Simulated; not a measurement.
# MgO (Fm-3m): H_i (bond centre, by O), q = +1

One charge state (+1) of a hydrogen interstitial in MgO (Fm-3m), run in a cell of 32 host atoms with 1 H put in.

Main program and level: unnamed code; plane-wave PAW DFT, LDA; relaxation and single points of a defect supercell at fixed charge in a uniform background.

## (1) The starting structure

The cell holds 33 atoms: 16 Mg, 16 O and 1 H. Its edges and angles: a = 7.206 Å, b = 7.206 Å, c = 7.206 Å, α = 109.5°, β = 109.5°, γ = 109.5°. It derives from MgO (space group Fm-3m). Nearest the centre at fractional (0.375, 0.375, 0.500): H33 at 0.00 Å, Mg6 at 1.04 Å, O27 at 1.04 Å, Mg10 at 2.33 Å, O21 at 2.33 Å, O23 at 2.33 Å, O18 at 2.33 Å, Mg7 at 2.33 Å. The cell carries charge +1.

Screening for the image-charge correction: ε∞ = 3.24, ε0 = 10.37, from a response run on this crystal (DFPT, PBEsol) at that run's own cell.

The cell's shortest repeat is 7.2 Å.

## (2) Relaxation, LDA

Each atom starts 0.05 Å or so off its site in a random direction: a symmetric start keeps its symmetry, and would miss off-centre moves and Jahn–Teller distortions. Forces are taken at the zone centre alone. The cell holds 1 electron fewer than the neutral one, with a uniform background that keeps it neutral on the whole.

Contents of qp1.relax/input.yaml:

```yaml
crystal:
  lattice:
    - [-4.16059309, 4.16059309, 4.16059309]
    - [4.16059309, -4.16059309, 4.16059309]
    - [4.16059309, 4.16059309, -4.16059309]
  atoms:
    - { symbol: Mg, position: [0.0, 0.0, 0.0] }
    - { symbol: Mg, position: [0.0, 0.25, 0.75] }
    - { symbol: Mg, position: [0.0, 0.5, 0.5] }
    - { symbol: Mg, position: [0.0, 0.75, 0.25] }
    - { symbol: Mg, position: [0.25, 0.0, 0.75] }
    - { symbol: Mg, position: [0.25, 0.25, 0.5] }
    - { symbol: Mg, position: [0.25, 0.5, 0.25] }
    - { symbol: Mg, position: [0.25, 0.75, 0.0] }
    - { symbol: Mg, position: [0.5, 0.0, 0.5] }
    - { symbol: Mg, position: [0.5, 0.25, 0.25] }
    - { symbol: Mg, position: [0.5, 0.5, 0.0] }
    - { symbol: Mg, position: [0.5, 0.75, 0.75] }
    - { symbol: Mg, position: [0.75, 0.0, 0.25] }
    - { symbol: Mg, position: [0.75, 0.25, 0.0] }
    - { symbol: Mg, position: [0.75, 0.5, 0.75] }
    - { symbol: Mg, position: [0.75, 0.75, 0.5] }
    - { symbol: O, position: [0.0, 0.0, 0.5] }
    - { symbol: O, position: [0.0, 0.25, 0.25] }
    - { symbol: O, position: [0.0, 0.5, 0.0] }
    - { symbol: O, position: [0.0, 0.75, 0.75] }
    - { symbol: O, position: [0.25, 0.0, 0.25] }
    - { symbol: O, position: [0.25, 0.25, 0.0] }
    - { symbol: O, position: [0.25, 0.5, 0.75] }
    - { symbol: O, position: [0.25, 0.75, 0.5] }
    - { symbol: O, position: [0.5, 0.0, 0.0] }
    - { symbol: O, position: [0.5, 0.25, 0.75] }
    - { symbol: O, position: [0.5, 0.5, 0.5] }
    - { symbol: O, position: [0.5, 0.75, 0.25] }
    - { symbol: O, position: [0.75, 0.0, 0.75] }
    - { symbol: O, position: [0.75, 0.25, 0.5] }
    - { symbol: O, position: [0.75, 0.5, 0.25] }
    - { symbol: O, position: [0.75, 0.75, 0.0] }
  supercell: [1, 1, 1]
  defects: [{ interstitial: { symbol: H, position: [0.375, 0.375, 0.5] } }]
total_charge: 1
basis:
  ecutwfc: 420
  xc_grid: 2
hamiltonian:
  xc: lda
  pseudopotentials: { kind: paw, paw: { folder: soft_1 }, xc_functional: pbe }
kpoints:
  mp_grid: { grid: [1, 1, 1] }
scf:
  occupations: { method: fixed }
  max_iter: 100
output:
  forces: true
  charged_corrections: { epsilon: 3.24, static_epsilon: 10.37 }
relax:
  f_tol: 0.01
  max_steps: 80
  random_displacement: { amplitude: 0.05, seed: 5932 }
checkpoint:
  write: "../qp1.relax.run"
  compress: false
  write_wavefunctions: true
  write_every: 100000
```

Launch:

```
> dft run input.yaml --threads 8 --pin off --max-ram 15073MiB --backend cpu --events-out ev --progress --plain --runs-dir out
```

Numbers of over 12 decimals in the logs are rounded to 6 here.

The program printed:

```text
[... repeated set-up lines and file paths are left out, and long positions are rounded to six places ...]
Engine: dft, x86_64-unknown-linux-gnu
Pseudopotentials: kind: paw
Pseudopotential: Mg, paw, valence charge 10, recommended cutoff 420 eV (normal), soft_1/Mg.paw
Pseudopotential: O, paw, valence charge 6, recommended cutoff 420 eV (normal), soft_1/O.paw
Pseudopotential: H, paw, valence charge 1, recommended cutoff 420 eV (normal), soft_1/H.paw
Functional definition: SPW92
  exchange = slater_x
  correlation = pw_c
Crystal: 33 atoms, lattice volume = 288.088 Å³
Basis set: ecut = 420 eV, 5481 PW (Γ), exchange–correlation on 100×100×100 points (8 copies of the dense FFT grid, shifted against one another)
Bands: 161, of which v1, the nominal top of the filled ones, is band 128 counted from 1 (127 counted from 0)
Symmetry: 1 space group operations
k-points: 1
Non-local potential: Mg, projectors of the file, l = 0: 3, l = 1: 2, l = 2: 1
Non-local potential: O, projectors of the file, l = 0: 2, l = 1: 2, l = 2: 1
Non-local potential: H, projectors of the file, l = 0: 2, l = 1: 1
PAW form: soft (Blöchl's): semilocal exchange-correlation on the pseudo side does not see the compensation charge
PAW frozen core: Mg, regenerated for the run's functional, and the local potential with it (the file was generated under x = pbe(κ = 0.804, μ = 0.219515), c = pbe(β = 0.066725))
PAW frozen core: O, regenerated for the run's functional, and the local potential with it (the file was generated under x = pbe(κ = 0.804, μ = 0.219515), c = pbe(β = 0.066725))
PAW one-centre angular grid: Mg, 110 points (default); XC on 64 Gauss nodes
PAW one-centre angular grid: O, 110 points (default); XC on 64 Gauss nodes
PAW one-centre angular grid: H, 110 points (default); XC on 64 Gauss nodes
Initial density: superposition of atomic densities (chi_scale 0.1, normalization cell, long waves kept (reshape's long-wave potential 0.04 eV rms))
Initial wavefunctions: pseudopotential atomic-orbital guess
Functional: x = slater, c = lda
SCF iter   1: F=—  HF=-39381.325155 eV  |F-HF|=—  |Δ(HF+E_count)|=         —  Δρ=8.00e-2  dr2=1.13e1  ethr=3.10e-3  ⟨swp⟩=5.0  Hψ=480  notcnv=0  defer=31
preconditioner: auto → Resta (q_TF=auto, 2.675 Å⁻¹)  ε∞=3.3  [insulator: Δε(μ)=4.452 eV  Ē_g=16.394 eV  n_scr=86 (ndim 8)  ℏωp=24.8 eV  f_vac=0.000  ε∞_Penn≈3.3]
SCF iter   2: F=—  HF=-39379.209911 eV  |F-HF|=—  |Δ(HF+E_count)|=    2.12e0  Δρ=4.00e-2  dr2=3.08e0  ethr=3.10e-3  ⟨swp⟩=2.0  Hψ=280  notcnv=0  defer=31
SCF iter   3: F=—  HF=-39379.025871 eV  |F-HF|=—  |Δ(HF+E_count)|=   1.84e-1  Δρ=1.38e-2  dr2=4.37e-1  ethr=1.20e-3  ⟨swp⟩=2.0  Hψ=284  notcnv=0  defer=31
SCF iter   4: F=—  HF=-39378.941739 eV  |F-HF|=—  |Δ(HF+E_count)|=   8.41e-2  Δρ=3.53e-3  dr2=2.45e-2  ethr=1.71e-4  ⟨swp⟩=3.0  Hψ=202  notcnv=0  defer=31
SCF iter   5: F=—  HF=-39378.938265 eV  |F-HF|=—  |Δ(HF+E_count)|=   3.47e-3  Δρ=9.19e-4  dr2=1.63e-3  ethr=9.56e-6  ⟨swp⟩=2.0  Hψ=237  notcnv=0  defer=31
SCF iter   6: F=—  HF=-39378.938504 eV  |F-HF|=—  |Δ(HF+E_count)|=   2.39e-4  Δρ=5.47e-4  dr2=5.94e-4  ethr=6.35e-7  ⟨swp⟩=2.0  Hψ=243  notcnv=0  defer=31
SCF iter   7: F=—  HF=-39378.938377 eV  |F-HF|=—  |Δ(HF+E_count)|=   1.27e-4  Δρ=6.70e-5  dr2=6.83e-6  ethr=2.32e-7  ⟨swp⟩=2.0  Hψ=195  notcnv=0  defer=31
SCF iter   8: F=-39378.938377 eV  HF=-39378.938378 eV  |F-HF|=9.18e-7  |Δ(HF+E_count)|=   1.14e-6  Δρ=2.86e-5  dr2=1.47e-6  ethr=9.77e-10  ⟨swp⟩=4.0  Hψ=548  notcnv=0
SCF 1 converged in 8 iterations: F = -39378.938377 eV  dr2 = 1.47e-6
  greatest PAW one-centre occupation: 1.003 electrons in one spin orbital (limit 2), on the Mg atom at site 5 (counted from 0), in its partial waves of l = 1
relax step   1: F+E_penalty+E_count = -39378.93837749 eV  Δ(F+E_penalty+E_count) = +0.000e0 eV  max|allowed force component| = 2.072e1 eV/Å  Δτ_max = 0.0000 Å  (8 SCF iters, dr2 threshold 2.50e-6 eV, accepted)
[... the SCF cycles and remarks between the steps are left out from here to the last step ...]
relax step   2: F+E_penalty+E_count = -39382.05150124 eV  Δ(F+E_penalty+E_count) = -3.113e0 eV  max|allowed force component| = 1.140e1 eV/Å  Δτ_max = 0.0920 Å  (6 SCF iters, dr2 threshold 1.00e-4 eV, accepted)
relax step   3: F+E_penalty+E_count = -39384.06656269 eV  Δ(F+E_penalty+E_count) = -2.015e0 eV  max|allowed force component| = 3.725e0 eV/Å  Δτ_max = 0.2000 Å  (6 SCF iters, dr2 threshold 1.00e-4 eV, accepted)
relax step   4: F+E_penalty+E_count = -39384.59289513 eV  Δ(F+E_penalty+E_count) = -5.263e-1 eV  max|allowed force component| = 1.130e0 eV/Å  Δτ_max = 0.1947 Å  (6 SCF iters, dr2 threshold 1.00e-4 eV, accepted)
relax step   5: F+E_penalty+E_count = -39384.83364720 eV  Δ(F+E_penalty+E_count) = -2.408e-1 eV  max|allowed force component| = 7.104e-1 eV/Å  Δτ_max = 0.2000 Å  (5 SCF iters, dr2 threshold 1.00e-4 eV, accepted)
relax step   6: F+E_penalty+E_count = -39384.98353268 eV  Δ(F+E_penalty+E_count) = -1.499e-1 eV  max|allowed force component| = 3.541e-1 eV/Å  Δτ_max = 0.2000 Å  (5 SCF iters, dr2 threshold 4.65e-5 eV, accepted)
relax step   7: F+E_penalty+E_count = -39385.02881883 eV  Δ(F+E_penalty+E_count) = -4.529e-2 eV  max|allowed force component| = 7.529e-2 eV/Å  Δτ_max = 0.1910 Å  (5 SCF iters, dr2 threshold 3.12e-5 eV, accepted)
relax step   8: F+E_penalty+E_count = -39385.00750280 eV  Δ(F+E_penalty+E_count) = +2.132e-2 eV  max|allowed force component| = 6.621e-1 eV/Å  Δτ_max = 0.0497 Å  (6 SCF iters, dr2 threshold 3.54e-7 eV, rejected (line search))
SCF iter   1: F=—  HF=-39385.030817 eV  |F-HF|=—  |Δ(HF+E_count)|=         —  Δρ=2.36e-3  dr2=7.25e-3  ethr=2.80e-5  ⟨swp⟩=7.0  Hψ=285  notcnv=0  defer=31
SCF iter   2: F=—  HF=-39385.029414 eV  |F-HF|=—  |Δ(HF+E_count)|=   1.40e-3  Δρ=1.07e-3  dr2=1.19e-3  ethr=2.83e-6  ⟨swp⟩=2.0  Hψ=237  notcnv=0  defer=31
SCF iter   3: F=—  HF=-39385.029212 eV  |F-HF|=—  |Δ(HF+E_count)|=   2.02e-4  Δρ=3.86e-4  dr2=2.07e-4  ethr=4.65e-7  ⟨swp⟩=2.0  Hψ=185  notcnv=0  defer=31
SCF iter   4: F=—  HF=-39385.029173 eV  |F-HF|=—  |Δ(HF+E_count)|=   3.92e-5  Δρ=5.33e-5  dr2=6.91e-6  ethr=8.09e-8  ⟨swp⟩=2.0  Hψ=245  notcnv=0  defer=29
SCF iter   5: F=—  HF=-39385.029167 eV  |F-HF|=—  |Δ(HF+E_count)|=   6.31e-6  Δρ=3.23e-5  dr2=2.35e-6  ethr=2.70e-9  ⟨swp⟩=2.0  Hψ=197  notcnv=0  defer=28
SCF iter   6: F=-39385.029166 eV  HF=-39385.029166 eV  |F-HF|=3.89e-8  |Δ(HF+E_count)|=   6.37e-7  Δρ=5.87e-6  dr2=7.75e-8  ethr=3.91e-11  ⟨swp⟩=3.0  Hψ=614  notcnv=0
SCF 9 converged in 6 iterations: F = -39385.029166 eV  dr2 = 7.75e-8
relax step   9: F+E_penalty+E_count = -39385.02916616 eV  Δ(F+E_penalty+E_count) = -3.473e-4 eV  max|allowed force component| = 5.192e-3 eV/Å  Δτ_max = 0.0115 Å  (6 SCF iters, accepted)
NSCF: frozen V_eff on 1 k-points
the search or the solves at the SCF's close seem to have found levels that the self-consistency loop had missed (the run counts 1). By its estimate they hold under 1e-12 electrons; where the run keeps them, the occupations were computed again with them
SCF converged after 6 iterations
Free energy (F): -39385.029166 eV
Harris-Foulkes:  -39385.029166 eV  (|F-HF|=3.89e-8)
Internal energy: -39385.029166 eV  (E = F + TS)
E sigma→0 (E₀):  -39385.029166 eV
Fermi energy:    8.222993 eV
--- Per-component energies (eV) ---
  E_band       = -4616.111508
  E_kinetic    = 3902.052068
  E_local      = -26713.705298  (includes V_loc(G=0)·N_el)
  E_nonlocal   = 3989.513680
  E_hartree    = 8830.294008
  E_xc         = -1592.386372
  E_vxc        = -2054.521102  (∫ρ·V_xc dr)
  E_paw        = -6899.246286  (= ΣΔE_a)
  E_vpaw       = -1400.048620  (= ΣTr[D̂ρ^β])
  E_aug_tail   = 0.011691  (compensation charges beyond the density's cutoff)
  E_ewald      = -20905.521071
  E_core_change = 3.958414  (= ΣΔE_core)
  E_smearing   = -0.000000  (= −TS)
  E_closure    = 0.000000  (closes the sum)
  E_deformation_potential = 19.072732  (in the stress; not in F)
  Σ components = -39385.029166   (vs F -39385.029166, Δ=0.00e0)
--- Forces (eV/Å), atoms counted from 1 ---
  atom   1  Mg     0.00006569     0.00006017    -0.00023235
  atom   2  Mg     0.00045319    -0.00014341     0.00000067
  atom   3  Mg    -0.00001949     0.00026462     0.00016676
  atom   4  Mg    -0.00049782    -0.00001554     0.00023136
  atom   5  Mg    -0.00011527     0.00013293    -0.00015243
  atom   6  Mg    -0.00003478     0.00026396     0.00044667
  atom   7  Mg     0.00024094    -0.00022687     0.00028641
  atom   8  Mg     0.00001003     0.00014540    -0.00036447
  atom   9  Mg    -0.00040764    -0.00000077    -0.00019603
  atom  10  Mg     0.00031803    -0.00023760    -0.00005708
  atom  11  Mg     0.00057956    -0.00011892     0.00010807
  atom  12  Mg    -0.00031234    -0.00012824     0.00017419
  atom  13  Mg    -0.00004139    -0.00011548    -0.00016216
  atom  14  Mg    -0.00012383     0.00016347     0.00032512
  atom  15  Mg     0.00024533    -0.00023160    -0.00006685
  atom  16  Mg     0.00026175    -0.00040083    -0.00043981
  atom  17  O      0.00000050     0.00015584     0.00037037
  atom  18  O      0.00002689     0.00026529     0.00000041
  atom  19  O      0.00008201    -0.00009747    -0.00012824
  atom  20  O      0.00037033    -0.00006363     0.00002854
  atom  21  O      0.00012495    -0.00045916     0.00003549
  atom  22  O     -0.00012116     0.00043755     0.00009336
  atom  23  O     -0.00034813     0.00012255     0.00015365
  atom  24  O      0.00009977     0.00010932    -0.00036196
  atom  25  O      0.00019595    -0.00002082    -0.00017566
  atom  26  O      0.00069772     0.00015709    -0.00028053
  atom  27  O      0.00395711    -0.00357205     0.00418872
  atom  28  O     -0.00026058     0.00019516    -0.00012777
  atom  29  O     -0.00002943     0.00051090    -0.00005249
  atom  30  O      0.00004557    -0.00011671     0.00027091
  atom  31  O     -0.00001889    -0.00026366    -0.00048867
  atom  32  O     -0.00029556    -0.00014297     0.00005368
  atom  33  H     -0.00519308     0.00339138    -0.00365421
  max |Σ_I F_I| component: 4.41e-5 eV/Å
--- Charged-cell corrections in eV (Makov–Payne, q = +1.000 e, ε = 10.370) ---
  F (periodic)     = -39385.029166  (uncorrected; the corrections below are reported, never added to it)
  E_corr1          = +0.303646  (monopole, q²α_M/2εL)
  F Makov-Payne    = -39384.725520  (F + E_corr1; no measured alignment; for a localised charge, not one spread in a band: unchecked)
  no potential alignment in this run, which stands beside a crystal: run the host's input off dft write-host-input, and read the two finished runs by dft place-levels (neither reads a slab, a wire or a sheet, whose cell leaves a vacuum)
--- Band table (eV) ---
  k-point 0: bands = ["-63.2523", "-63.2515", "-63.2513", "-63.1321", [... 153 left out ...] "20.0981", "20.3732", "21.1904", "21.3610"]
--- Relaxed structure (9 steps of the walk, 8 accepted, 0 SCFs on fresh bases) ---
  F+E_penalty+E_count = -39385.02916616 eV   max|allowed force component| = 5.192e-3 eV/Å
  atoms:
    - { symbol: Mg, position: [-0.000457, 0.002512, 0.001207] }
    - { symbol: Mg, position: [-0.003779, 0.248850, 0.751109] }
    - { symbol: Mg, position: [-0.003298, 0.501092, 0.499788] }
    - { symbol: Mg, position: [2.8201395306903798e-5, 0.750760, 0.253019] }
    - { symbol: Mg, position: [0.246811, -0.002456, 0.746576] }
    - { symbol: Mg, position: [0.221072, 0.237296, 0.499774] }
    - { symbol: Mg, position: [0.242432, 0.498251, 0.244100] }
    - { symbol: Mg, position: [0.251352, 0.750765, 0.001699] }
    - { symbol: Mg, position: [0.498125, 0.001151, 0.499793] }
    - { symbol: Mg, position: [0.498126, 0.237323, 0.222806] }
    - { symbol: Mg, position: [0.498124, 0.501085, -0.001636] }
    - { symbol: Mg, position: [0.498123, 0.753949, 0.755488] }
    - { symbol: Mg, position: [0.744899, -0.002463, 0.248474] }
    - { symbol: Mg, position: [0.749435, 0.248854, -0.002110] }
    - { symbol: Mg, position: [0.775176, 0.514343, 0.776827] }
    - { symbol: Mg, position: [0.753820, 0.753946, 0.499792] }
    - { symbol: O, position: [-0.006706, -0.003494, 0.499792] }
    - { symbol: O, position: [-0.002962, 0.250061, 0.250725] }
    - { symbol: O, position: [0.002954, 0.501333, 0.004621] }
    - { symbol: O, position: [-0.000796, 0.751140, 0.751806] }
    - { symbol: O, position: [0.253135, 0.010226, 0.254808] }
    - { symbol: O, position: [0.249063, 0.250063, -0.001289] }
    - { symbol: O, position: [0.246102, 0.499124, 0.748850] }
    - { symbol: O, position: [0.250029, 0.748709, 0.499794] }
    - { symbol: O, position: [0.498126, -0.003478, -0.005025] }
    - { symbol: O, position: [0.498125, 0.255225, 0.744750] }
    - { symbol: O, position: [0.498114, 0.495851, 0.499789] }
    - { symbol: O, position: [0.498125, 0.748704, 0.251693] }
    - { symbol: O, position: [0.746217, -0.003197, 0.747887] }
    - { symbol: O, position: [0.743113, 0.255217, 0.499799] }
    - { symbol: O, position: [0.747187, 0.499127, 0.247775] }
    - { symbol: O, position: [0.750144, 0.751144, 0.000872] }
    - { symbol: H, position: [0.498130, 0.358047, 0.499902] }
```

The job ended after 7.7 s (8 threads of Intel Xeon at 2.80GHz (Skylake/Cascade Lake), shared host; peak memory 0.51 GiB; 38 s of CPU time).

The steps of the relaxation:

| step | energy less that of the first step (eV) | largest force component (eV/Å) |
| --- | --- | --- |
| 1 | 0.0000 | 20.7208 |
| 2 | -3.1131 | 11.3969 |
| 3 | -5.1282 | 3.7252 |
| 4 | -5.6545 | 1.1304 |
| 5 | -5.8953 | 0.7104 |
| 6 | -6.0452 | 0.3541 |
| 7 | -6.0904 | 0.0753 |
| 8 | -6.0691 | 0.6621 |
| 9 | -6.0908 | 0.0052 |

Relaxation step 8 was tried and not accepted.

The atoms that moved most (Å, from the sites as typed, ahead of the random displacement, the mean shift of all atoms taken out):

| atom | dx | dy | dz | length |
| --- | --- | --- | --- | --- |
| H33 | -0.572 | 0.573 | 0.435 | 0.920 |
| Mg6 | 0.077 | -0.078 | -0.179 | 0.210 |
| Mg15 | 0.077 | 0.148 | 0.046 | 0.173 |
| Mg10 | -0.147 | -0.077 | 0.046 | 0.173 |
| O30 | 0.060 | -0.060 | -0.013 | 0.086 |
| O26 | 0.019 | -0.060 | 0.029 | 0.070 |
| O21 | 0.060 | -0.019 | 0.029 | 0.069 |
| Mg12 | 0.058 | -0.011 | -0.021 | 0.062 |

The relaxed structure:

```xyz
33
Lattice="-4.1606 4.1606 4.1606 4.1606 -4.1606 4.1606 4.1606 4.1606 -4.1606" Properties=species:S:1:pos:R:3 pbc="T T T"
Mg    0.0174   -0.0073    0.0035
Mg    4.1761    2.0740   -2.1054
Mg    4.1780   -0.0191   -0.0083
Mg    4.1762   -2.0708    2.0710
Mg    2.0691    4.1433   -2.0895
Mg    2.1469    2.0119   -0.1723
Mg    2.0800   -0.0488    2.0661
Mg    2.0849   -2.0708    4.1623
Mg    0.0117    4.1471   -0.0022
Mg   -0.1581    2.0121    2.1329
Mg    0.0055   -0.0191    4.1641
Mg    4.2077    2.0789    2.0661
Mg   -2.0757    4.1433    2.0552
Mg   -2.0915    2.0739    4.1623
Mg    2.1468    4.3173    2.1331
Mg    2.0800    2.0789    4.1938
O     2.0928    2.0661   -2.1219
O     2.0959   -0.0096   -0.0151
O     2.0928   -2.0543    2.0789
O     6.2565   -0.0005   -0.0061
O     0.0495    2.0708    0.0356
O    -0.0012   -0.0095    2.0820
O     4.1684    2.0629   -0.0151
O     4.1542    0.0046    2.0759
O    -2.1079    2.0661    2.0789
O     2.0880    4.1092    0.0358
O     2.0700    2.0888    2.0561
O     2.0898    0.0046    4.1404
O    -0.0064    6.2297   -0.0203
O     0.0495    4.1094    2.0742
O    -0.0012    2.0630    4.1545
O     0.0078   -0.0005    6.2426
H     1.4971    2.6627    1.4823
```

The largest force component ends at 0.0052 eV/Å, within the tolerance of 0.01 eV/Å. The energy fell by 6.09 eV, counted from the randomly displaced start.

Neighbours of H33 at the end:

| atom | distance (Å) |
| --- | --- |
| O27 | 0.993 |
| Mg15 | 1.893 |
| Mg6 | 1.893 |
| Mg10 | 1.894 |
| O26 | 2.129 |
| O30 | 2.130 |
| O21 | 2.130 |
| Mg9 | 2.572 |

(Part 1 of 2 ends here.)

[Logs are printed without paths, hosts, clocks, repeated set-up lines and the standing remarks that a program may print on its own settings, such as how far it seeks lower states.]

[Hosts, paths, dates, database ids (printed as entryN), source tags and the programs' standing remarks are cut or masked in the printed files.]

[A defect's name tells the site on which it was built; relaxed atoms can leave that site.]

[For some hosts the program warned that the k-mesh of the response run may be too coarse for force constants and the static dielectric constant; such warnings are not shown here.]
